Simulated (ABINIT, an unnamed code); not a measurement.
# GaS (P6_3/mmc): zone-centre phonons

Which modes does GaS (P6_3/mmc) have at the zone centre?

Method: DFT LDA, scalar-relativistic, plane waves, HGH norm-conserving pseudopotentials, in ABINIT 10.8.3.

This is a report of a sequence of runs, with most program output left out.

## 1. Starting point

It takes space group P6_3/mmc (No. 194, hexagonal). Conventional cell: a = 3.539 Å, b = 3.539 Å, c = 15.225 Å, α = 90.00°, β = 90.00°, γ = 120.00°. Nearest to Ga lie 3 S at 2.31 Å and 1 Ga at 2.41 Å. Nearest to S lie 3 Ga at 2.31 Å. Farther neighbours and most contacts between anions are not listed.

As a file:

```cif
data_structure
_symmetry_space_group_name_H-M 'P6_3/mmc'
_symmetry_Int_Tables_number 194
_cell_length_a 3.5388
_cell_length_b 3.5388
_cell_length_c 15.2254
_cell_angle_alpha 90.000
_cell_angle_beta 90.000
_cell_angle_gamma 120.000
_cell_volume 165.13
loop_
_atom_site_label
_atom_site_type_symbol
_atom_site_symmetry_multiplicity
_atom_site_Wyckoff_symbol
_atom_site_fract_x
_atom_site_fract_y
_atom_site_fract_z
_atom_site_occupancy
Ga1 Ga 4 f 0.33333 0.66667 0.17091 1
S1 S 4 f 0.33333 0.66667 0.60024 1
```

## 2. Relaxing the cell and atoms

The harmonic expansion needs vanishing forces, and a free crystal bears no stress, so cell and atoms are brought to rest. Stress is more sensitive to the basis than forces are: the last 3 Ha under the cutoff are smoothed with ecutsm, and the cutoff is raised above that of the later runs.

The starting cell comes from a relaxation made beforehand in the unnamed code (LDA, PseudoDojo NC).

Contents of relax.abi:

```
# relaxation
ionmov 2
optcell 2
dilatmx 1.08
ntime 40
tolmxf 1.0d-05
tolvrs 1.0d-14
prtwf 0
prtden 0
chksymtnons 0

# basis, mesh and filling
ecut 31.0
ecutsm 3.0
ixc 7
ngkpt 6 6 2
nshiftk 1
shiftk 0.0 0.0 0.0
istwfk *1
occopt 1
nband 18
nstep 100
diemac 9.0
prtebands 0
prtgsr 0
useylm 1

# cell and atoms
acell 6.687427833 6.687427833 28.771753
rprim 
    1.0 0.0 0.0
    -0.5 0.8660254038 0.0
    0.0 0.0 1.0
ntypat 2
znucl 31 16
natom 8
typat 1 1 1 1 2 2 2 2
xred 
    1/3 2/3 0.1709070629
    2/3 1/3 0.6709070629
    1/3 2/3 0.3290929371
    2/3 1/3 0.8290929371
    1/3 2/3 0.6002382192
    2/3 1/3 0.1002382192
    1/3 2/3 0.8997617808
    2/3 1/3 0.3997617808
pp_dirpath "./pseudo"
pseudos "Ga.hgh, S.hgh"
```

Command:

```bash
> OMP_NUM_THREADS=1 mpirun -n 4 abinit relax.abi > relax.log
```

Wall time 7.7 min (4 MPI ranks of Arm Neoverse V2, shared host); 31 min of CPU time.

Relaxation path:

| step | energy less that of the first step (eV) | largest force (eV/Å) | volume (Å³) |
| --- | --- | --- | --- |
| 1 | 0.0000 | 0.3903 | 165.13 |
| 2 | -0.0325 | 0.2787 | 163.55 |
| 3 | -0.0727 | 0.1738 | 158.93 |
| 4 | -0.0738 | 0.1294 | 158.99 |
| 5 | -0.0752 | 0.0164 | 158.80 |
| 6 | -0.0752 | 0.0150 | 158.76 |
| 7 | -0.0754 | 0.0116 | 158.67 |
| 8 | -0.0755 | 0.0119 | 158.68 |
| 9 | -0.0757 | 0.0166 | 158.83 |
| 10 | -0.0758 | 0.0215 | 159.03 |
| 11 | -0.0759 | 0.0240 | 159.24 |
| 12 | -0.0760 | 0.0231 | 159.48 |
| 13 | -0.0762 | 0.0162 | 159.74 |
| 14 | -0.0763 | 0.0060 | 159.85 |
| 15 | -0.0763 | 0.0010 | 159.81 |
| 16 | -0.0763 | 0.0002 | 159.77 |

| conventional cell, symmetrised | before | after | change |
| --- | --- | --- | --- |
| a (Å) | 3.539 | 3.493 | -1.3 % |
| b (Å) | 3.539 | 3.493 | -1.3 % |
| c (Å) | 15.225 | 15.123 | -0.7 % |
| volume (Å³/atom) | 20.64 | 19.97 | -3.2 % |

The atoms that moved most (Å, as changes of fractional coordinates times the final cell):

| atom | dx | dy | dz | length |
| --- | --- | --- | --- | --- |
| S7 | 0.000 | 0.000 | -0.030 | 0.030 |
| S8 | 0.000 | 0.000 | -0.030 | 0.030 |
| S6 | 0.000 | 0.000 | 0.030 | 0.030 |
| S5 | 0.000 | 0.000 | 0.030 | 0.030 |
| Ga1 | 0.000 | 0.000 | 0.016 | 0.016 |
| Ga3 | 0.000 | 0.000 | -0.016 | 0.016 |
| Ga4 | 0.000 | 0.000 | -0.016 | 0.016 |
| Ga2 | 0.000 | 0.000 | 0.016 | 0.016 |

Final coordinates:

```xyz
8
Lattice="3.4927 0.0000 0.0000 -1.7463 3.0247 0.0000 0.0000 0.0000 15.1234" Properties=species:S:1:pos:R:3 pbc="T T T"
Ga    0.0000    2.0165    2.6004
Ga    1.7463    1.0082   10.1621
Ga    0.0000    2.0165    4.9613
Ga    1.7463    1.0082   12.5230
S     0.0000    2.0165    9.1077
S     1.7463    1.0082    1.5461
S     0.0000    2.0165   13.5773
S     1.7463    1.0082    6.0156
```

This step gave:

```yaml
volume_per_atom: 19.97 Å³
pressure: -0.001375 GPa
```

The volume changes by -3.2 % from the cell with which this run began.

## 3. Self-consistent run for the response

First-order wavefunctions inherit every error of the ground state, hence the very tight tolvrs. The mesh is shifted off Γ, since shifted meshes converge sums over the zone faster.

Contents of gs.abi:

```
# ground state
tolvrs 1.0d-16
prtden 1
prtwf 1

# basis, mesh and filling
ecut 24.0
ixc 7
ngkpt 6 6 2
nshiftk 1
shiftk 0.0 0.0 0.5
istwfk *1
occopt 1
nband 18
nstep 100
diemac 9.0
prtebands 0
prtgsr 0
useylm 1

# cell and atoms
acell 6.600164251 6.600164251 28.57903014
rprim 
    1.0 0.0 0.0
    -0.5 0.8660254038 0.0
    0.0 0.0 1.0
ntypat 2
znucl 31 16
natom 8
typat 1 1 1 1 2 2 2 2
xred 
    1/3 2/3 0.1719467813
    2/3 1/3 0.6719467813
    1/3 2/3 0.3280532187
    2/3 1/3 0.8280532187
    1/3 2/3 0.6022301180
    2/3 1/3 0.1022301180
    1/3 2/3 0.8977698820
    2/3 1/3 0.3977698820
pp_dirpath "./pseudo"
pseudos "Ga.hgh, S.hgh"
```

Command:

```bash
> OMP_NUM_THREADS=1 mpirun -n 4 abinit gs.abi > gs.log
```

The job ended after 10 s (4 MPI ranks; 41 s of CPU time).

Read from the output:

* pressure: -0.4814 GPa

The cell stands at -0.48 GPa: the relaxation ran with a smoothed and higher cutoff and on another k mesh.

## 4. Empty bands

Empty bands on the ground state's density check that the gap assumed so far is there in this cell.

Contents of gap.abi:

```
# empty bands on the ground state's density
iscf -2
getden_filepath "gso_DEN"
tolwfr 1.0d-12
nbdbuf 2
prtwf 0

# basis, mesh and filling
ecut 24.0
ixc 7
ngkpt 6 6 2
nshiftk 1
shiftk 0.0 0.0 0.0
istwfk *1
occopt 1
nband 22
nstep 100
diemac 9.0
prtebands 0
prtgsr 0
useylm 1

# cell and atoms
acell 6.600164251 6.600164251 28.57903014
rprim 
    1.0 0.0 0.0
    -0.5 0.8660254038 0.0
    0.0 0.0 1.0
ntypat 2
znucl 31 16
natom 8
typat 1 1 1 1 2 2 2 2
xred 
    1/3 2/3 0.1719467813
    2/3 1/3 0.6719467813
    1/3 2/3 0.3280532187
    2/3 1/3 0.8280532187
    1/3 2/3 0.6022301180
    2/3 1/3 0.1022301180
    1/3 2/3 0.8977698820
    2/3 1/3 0.3977698820
pp_dirpath "./pseudo"
pseudos "Ga.hgh, S.hgh"
```

Command:

```bash
> OMP_NUM_THREADS=1 mpirun -n 4 abinit gap.abi > gap.log
```

The job ended after 10 s (4 MPI ranks; 41 s of CPU time).

This step gave:

- gap on the k-mesh: 1.391 eV

In this cell the gap on the mesh is 1.4 eV, indirect (smallest direct 2.1 eV), so fixed occupations hold.

## 5. Linear response at Γ

The derivative of the wavefunctions by k comes first, since the response to a field is built on it; then the field and the displacements that symmetry doesn't supply are solved at q = 0.

It reads the wavefunctions written in step 3.

Contents of dfpt_gamma.abi:

```
ndtset 2

# common to the responses
getwfk_filepath "gso_WFK"
kptopt 2
nqpt 1
qpt 0.0 0.0 0.0
asr 0
chneut 0

# d/dk
rfelfd1 2
rfdir1 1 1 1
iscf1 -3
tolwfr1 1.0d-20

# displacements, field
rfphon2 1
rfatpol2 1 8
rfdir2 1 1 1
rfelfd2 3
getddk2 1
tolvrs2 1.0d-10
prtwf2 0

# basis, mesh and filling
ecut 24.0
ixc 7
ngkpt 6 6 2
nshiftk 1
shiftk 0.0 0.0 0.5
istwfk *1
occopt 1
nband 18
nstep 100
diemac 9.0
prtebands 0
prtgsr 0
useylm 1

# cell and atoms
acell 6.600164251 6.600164251 28.57903014
rprim 
    1.0 0.0 0.0
    -0.5 0.8660254038 0.0
    0.0 0.0 1.0
ntypat 2
znucl 31 16
natom 8
typat 1 1 1 1 2 2 2 2
xred 
    1/3 2/3 0.1719467813
    2/3 1/3 0.6719467813
    1/3 2/3 0.3280532187
    2/3 1/3 0.8280532187
    1/3 2/3 0.6022301180
    2/3 1/3 0.1022301180
    1/3 2/3 0.8977698820
    2/3 1/3 0.3977698820
pp_dirpath "./pseudo"
pseudos "Ga.hgh, S.hgh"
```

Command:

```bash
> OMP_NUM_THREADS=1 mpirun -n 4 abinit dfpt_gamma.abi > dfpt_gamma.log
```

Elapsed: 4.7 min, on 4 MPI ranks; 19 min of CPU time.

This step gave:

* miss of the charge sum rule: 0.6058 e
* largest acoustic frequency at the zone centre before the sum rule: 3.11 cm⁻¹
* highest optical zone-centre mode (no LO-TO term): 371.2 cm⁻¹
* lowest optical zone-centre mode: 22.62 cm⁻¹
* mean high-frequency dielectric constant: 6.714
* largest Born charge in size (third of the trace): 1.849 e

Born charge (rows field, columns displacement), before the sum rule (e), principal values of the symmetric part by kind of site:

| atom | atoms with these values | low | middle | high | mean |
| --- | --- | --- | --- | --- | --- |
| Ga1 | 4 | 0.97 | 2.14 | 2.14 | 1.75 |
| S5 | 4 | -2.29 | -2.29 | -0.97 | -1.85 |

In full for S5:

```
-2.29  0.00  0.00
 0.00 -2.29  0.00
 0.00  0.00 -0.97
```

High-frequency dielectric tensor:

```
7.36 0.00 0.00
0.00 7.36 0.00
0.00 0.00 5.42
```

The acoustic modes at Γ come out as far as 3.1 cm⁻¹ from zero, where they should vanish, a small numerical error; the Born charges miss their sum rule by 0.61 e, too much: mesh or cutoff is short for the field response.

## 6. Zone-centre analysis

anaddb reads the merged derivatives, imposes the acoustic sum rule and charge neutrality, and adds the LO-TO term along chosen directions.

Contents of anaddb.abi:

```
ddb_filepath "gamma_DDB"
output_file "anaddb.abo"
outdata_prefix "anaddb"
asr 1
chneut 1
enunit 2
eivec 1
nph1l 1
qph1l 0.0 0.0 0.0 1.0
dieflag 1
nph2l 3
qph2l 
    1.0 0.0 0.0 0.0
    0.0 0.0 1.0 0.0
    1.0 1.0 1.0 0.0
```

Contents of mrgddb.in:

```
gamma_DDB
merged
2
dfpt_gammao_DS2_DDB
gso_DDB
```

Command:

```bash
> mrgddb < mrgddb.in > mrgddb.log
> OMP_NUM_THREADS=1 anaddb anaddb.abi > anaddb.log
```

It took 0.53 s on 1 thread.

This step gave:

```
lowest optical zone-centre mode      : 22.47 cm⁻¹
mean static dielectric constant      : 8.947
highest mode moved by the LO-TO term : 354.6 cm⁻¹
```

No LO-TO term; unit eigenvectors of the mass-weighted matrix, from anaddb's displacements. The modes at Γ (shares of kinetic energy by element, %):

| mode | frequency (cm⁻¹) | Ga % | S % |
| --- | --- | --- | --- |
| 1 | 0.0 | 69 | 31 |
| 2 | 0.0 | 69 | 31 |
| 3 | 0.0 | 69 | 31 |
| 4 | 22.5 | 69 | 31 |
| 5 | 22.5 | 69 | 31 |
| 6 | 42.7 | 70 | 30 |
| 7 | 74.7 | 71 | 29 |
| 8 | 74.7 | 71 | 29 |
| 9 | 77.0 | 71 | 29 |
| 10 | 77.0 | 71 | 29 |
| 11 | 182.2 | 46 | 54 |
| 12 | 188.5 | 48 | 52 |
| 13 | 293.1 | 29 | 71 |
| 14 | 293.1 | 29 | 71 |
| 15 | 293.7 | 29 | 71 |
| 16 | 293.7 | 29 | 71 |
| 17 | 297.4 | 31 | 69 |
| 18 | 297.4 | 31 | 69 |
| 19 | 298.1 | 31 | 69 |
| 20 | 298.1 | 31 | 69 |
| 21 | 328.6 | 31 | 69 |
| 22 | 345.1 | 30 | 70 |
| 23 | 370.3 | 54 | 46 |
| 24 | 371.2 | 52 | 48 |

Displacements in mode 5 (22.5 cm⁻¹), the largest set to 1:
```
Ga1  1.00  0.00  0.00
Ga2 -1.00  0.00  0.00
Ga3  1.00  0.00  0.00
Ga4 -1.00  0.00  0.00
S5  -0.99  0.00  0.00
S6   0.99  0.00  0.00
S7  -0.99  0.00  0.00
S8   0.99  0.00  0.00
```

Displacements in mode 16 (293.7 cm⁻¹), the largest set to 1:
```
Ga1  0.43  0.00  0.00
Ga2  0.43  0.00  0.00
Ga3 -0.43  0.00  0.00
Ga4 -0.43  0.00  0.00
S5  -1.00  0.00  0.00
S6  -1.00  0.00  0.00
S7   1.00  0.00  0.00
S8   1.00  0.00  0.00
```

Static dielectric tensor (ions relaxed, fixed cell):

```
10.47  0.00  0.00
 0.00 10.47  0.00
 0.00  0.00  5.91
```

Before neutrality was imposed the Born charges missed it by 0.61 e, so ε₀, the LO modes and the intensities above are not converged in mesh or cutoff.

## 7. Sum rules set otherwise (asr 0)

Without the rule the raw error of the acoustic modes shows.

Edit anaddb.abi of step 6 so:

```diff
@@ -3,4 +3,4 @@
 outdata_prefix "anaddb"
-asr 1
-chneut 1
+asr 0
+chneut 0
 enunit 2
```

mrgddb.in is that of step 6.

The job ended after 0.52 s (1 thread).

This step gave:

```yaml
lowest_optical_zone_centre_mode: 22.62 cm⁻¹
mean_static_dielectric_constant: 8.999
```

Zone-centre frequencies as printed; negative means imaginary. Modes:

| mode | frequency (cm⁻¹) |
| --- | --- |
| 1 | 2.68 |
| 2 | 2.68 |
| 3 | 3.11 |
| 4 | 22.62 |
| 5 | 22.62 |
| 6 | 42.81 |
| 7 | 74.72 |
| 8 | 74.72 |
| 9 | 77.07 |
| 10 | 77.07 |
| 11 | 182.2 |
| 12 | 188.5 |
| 13 | 293.1 |
| 14 | 293.1 |
| 15 | 293.8 |
| 16 | 293.8 |
| 17 | 297.4 |
| 18 | 297.4 |
| 19 | 298.1 |
| 20 | 298.1 |
| 21 | 328.6 |
| 22 | 345.1 |
| 23 | 370.3 |
| 24 | 371.2 |

## 8. Results

```json
{
 "space group after relaxation": "P6_3/mmc",
 "volume per atom": "20.0 Å³",
 "highest optical zone-centre mode (no LO-TO term)": "371.2 cm⁻¹",
 "lowest optical zone-centre mode": "22.5 cm⁻¹",
 "highest mode moved by the LO-TO term (probably not converged in the k mesh)": "354.6 cm⁻¹",
 "mean high-frequency dielectric constant (probably not converged in the k mesh)": "6.71",
 "largest Born charge in size (third of the trace) (probably not converged in the k mesh)": "1.85 e",
 "mean static dielectric constant (probably not converged in the k mesh)": "8.95",
 "imaginary optical modes at the zone centre (no q mesh in this session)": "none"
}
```

**Reading.** At the LDA level the optical modes of GaS (P6_3/mmc) at the zone centre (no LO-TO term) run from 22 to 371 cm⁻¹. The base run prints -0.48 GPa, mostly the error of a finite basis; the relaxation, with a smoothed and higher cutoff, had brought the cell to rest. Along the directions run, the highest mode that the macroscopic field moves lies at 355 cm⁻¹. Lattice motion raises the mean dielectric constant from 6.714 to 8.947. The Born charges miss their sum rule by 0.61 e, a sign that the k mesh or the cutoff is short for the field response. ε∞, the Born charges and what follows from them are probably not converged in the k mesh. These are harmonic frequencies at zero temperature: anharmonic shifts and linewidths and thermal expansion are left out. The HGH files keep few electrons and have no core correction, which is cheap but rough for Ga.

[Host names and launcher messages were left out of these logs when they were recorded.]

[Logs are printed without paths, hosts, clocks, repeated set-up lines and the standing remarks that a program may print on its own settings, such as how far it seeks lower states.]

[Hosts, paths, dates, database ids (printed as entryN), source tags and the programs' standing remarks are cut or masked in the printed files.]
